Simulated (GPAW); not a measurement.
Consider TiSe2 (P-3m1).

```xyz
3
Lattice="3.5360 0.0000 0.0000 -1.7680 3.0623 0.0000 0.0000 0.0000 6.0040" Properties=species:S:1:pos:R:3 pbc="T T T"
Se    1.7680    1.0208    4.4718
Se    0.0000    2.0415    1.5322
Ti    0.0000    0.0000    0.0000
```

Absorber: atom 3, with 6 Se at 2.55 Å (octahedral, site symmetry -3m). Method: GPAW, LDA, excited-electron core hole (neutral cell), 9-atom cell with 6.0 Å between holes, 5×6×6 k points, dipole transitions, Gaussian full width 0.9 eV up to 4 eV, rising linearly to 3.5 eV at 25 eV.

Q: Predict the near-edge structure at the Ti L₃ edge.

Main maxima up to 30 eV above the zero (height): 0.4 eV (6.78), 2.3 eV (4.53) and 9.0 eV (0.60). At an L edge the dipole rule selects empty d (and weakly s) states on the absorber, and the strong line at the onset measures the empty part of its d band. 2p–3d multiplets, which reshape such L edges, aren't in a one-electron spectrum. The total-energy difference is 456.00 eV. Two terms are added: -1.48 eV, since the hole is spin-paired here and a spin-polarised one costs that much less in the free atom (computed apart); −2.13 eV, a third of the tabulated L₂–L₃ splitting, since the scalar-relativistic hole is their mean. The photon energy is then 452.39 eV. The tabulated edge of the element is 453.8 eV. The functional leaves an error of a few eV in such absolute values.

The Ti L₃ spectrum (energy from the lowest empty level; intensity scaled to a mean of 1 over the first 20 eV; polarised curves are means over the symmetry-equivalent atoms):

```tsv
E (eV)	isotropic	ε ⊥ c	ε ∥ c
-2.0	0.00	0.00	0.00
-1.5	0.00	0.00	0.00
-1.0	0.05	0.05	0.06
-0.5	1.12	1.03	1.28
0.0	5.05	4.85	5.46
0.5	6.66	7.06	5.86
1.0	5.05	5.73	3.69
1.5	3.67	3.63	3.76
2.0	4.11	3.70	4.95
2.5	4.20	3.84	4.91
3.0	2.05	1.95	2.26
3.5	0.66	0.65	0.68
4.0	0.17	0.17	0.18
4.5	0.02	0.02	0.02
5.0	0.02	0.02	0.01
5.5	0.06	0.07	0.04
6.0	0.13	0.15	0.10
6.5	0.23	0.26	0.18
7.0	0.32	0.35	0.27
7.5	0.39	0.42	0.34
8.0	0.45	0.48	0.40
8.5	0.54	0.58	0.48
9.0	0.60	0.62	0.55
9.5	0.55	0.55	0.55
10.0	0.47	0.45	0.51
10.5	0.43	0.40	0.48
11.0	0.42	0.40	0.46
11.5	0.43	0.42	0.45
12.0	0.41	0.40	0.41
12.5	0.37	0.37	0.36
13.0	0.33	0.33	0.31
13.5	0.30	0.31	0.28
14.0	0.29	0.30	0.27
14.5	0.29	0.30	0.28
15.0	0.31	0.31	0.31
15.5	0.33	0.33	0.34
16.0	0.36	0.35	0.37
16.5	0.38	0.37	0.39
17.0	0.38	0.38	0.39
17.5	0.38	0.38	0.39
18.0	0.38	0.38	0.37
18.5	0.37	0.38	0.37
19.0	0.37	0.38	0.36
19.5	0.38	0.38	0.37
20.0	0.38	0.38	0.38
20.5	0.38	0.37	0.38
21.0	0.37	0.36	0.38
21.5	0.36	0.35	0.37
22.0	0.35	0.34	0.36
22.5	0.34	0.34	0.35
23.0	0.34	0.34	0.35
23.5	0.34	0.34	0.35
24.0	0.35	0.35	0.35
24.5	0.35	0.35	0.35
25.0	0.36	0.36	0.36
25.5	0.36	0.36	0.36
26.0	0.37	0.36	0.37
26.5	0.37	0.37	0.37
27.0	0.37	0.37	0.37
27.5	0.37	0.37	0.37
28.0	0.37	0.37	0.37
28.5	0.37	0.37	0.37
29.0	0.37	0.37	0.37
29.5	0.37	0.38	0.37
30.0	0.37	0.38	0.36
30.5	0.38	0.38	0.36
31.0	0.38	0.39	0.36
31.5	0.38	0.39	0.36
32.0	0.38	0.39	0.36
```

One-electron theory leaves out the 2p–3d multiplets that shape measured L edges of 3d elements, and the L₂ edge isn't added. The unit cell's mesh shows no gap over 0.35 eV. That is right for a metallic compound; for a small-gap or correlated insulator it would be the fault of the functional or of the assumed magnetic order, and the hole would be screened too well. The holes are only 6.0 Å apart, so the shape is probably not converged with cell size; no larger cell was run here. The structure is a published determination, not relaxed.

Run times and hardware (GPAW, LDA, TiSe2, cutoff 430 eV), all on 4 MPI ranks of Intel Xeon Platinum 8488C (Sapphire Rapids), shared host:

| run | atoms | k-mesh | spectrum's k-mesh | empty bands | core hole | wall time |
| --- | --- | --- | --- | --- | --- | --- |
| SCF | 3 | 8×8×4 | – | – | – | 8.7 s |
| core-level spectrum | 9 | 4×5×5 | 5×6×6 | 134 | XCH | 2.7 min |

[Banner, clock and machine lines of the logs are left out without a mark of their own.]

[Logs are printed without paths, hosts, clocks, repeated set-up lines and the standing remarks that a program may print on its own settings, such as how far it seeks lower states.]

[Hosts, paths, dates, database ids (printed as entryN), source tags and the programs' standing remarks are cut or masked in the printed files.]

[Lists of maxima count a maximum above −3 eV only where it reaches 4 % of the highest in the window and stands out from its surroundings by 2 % of it (1.5 % where it reaches 55 %); shoulders and weaker maxima are passed over, and of the rest the first, up to two pre-edge ones and the few strongest are named.]
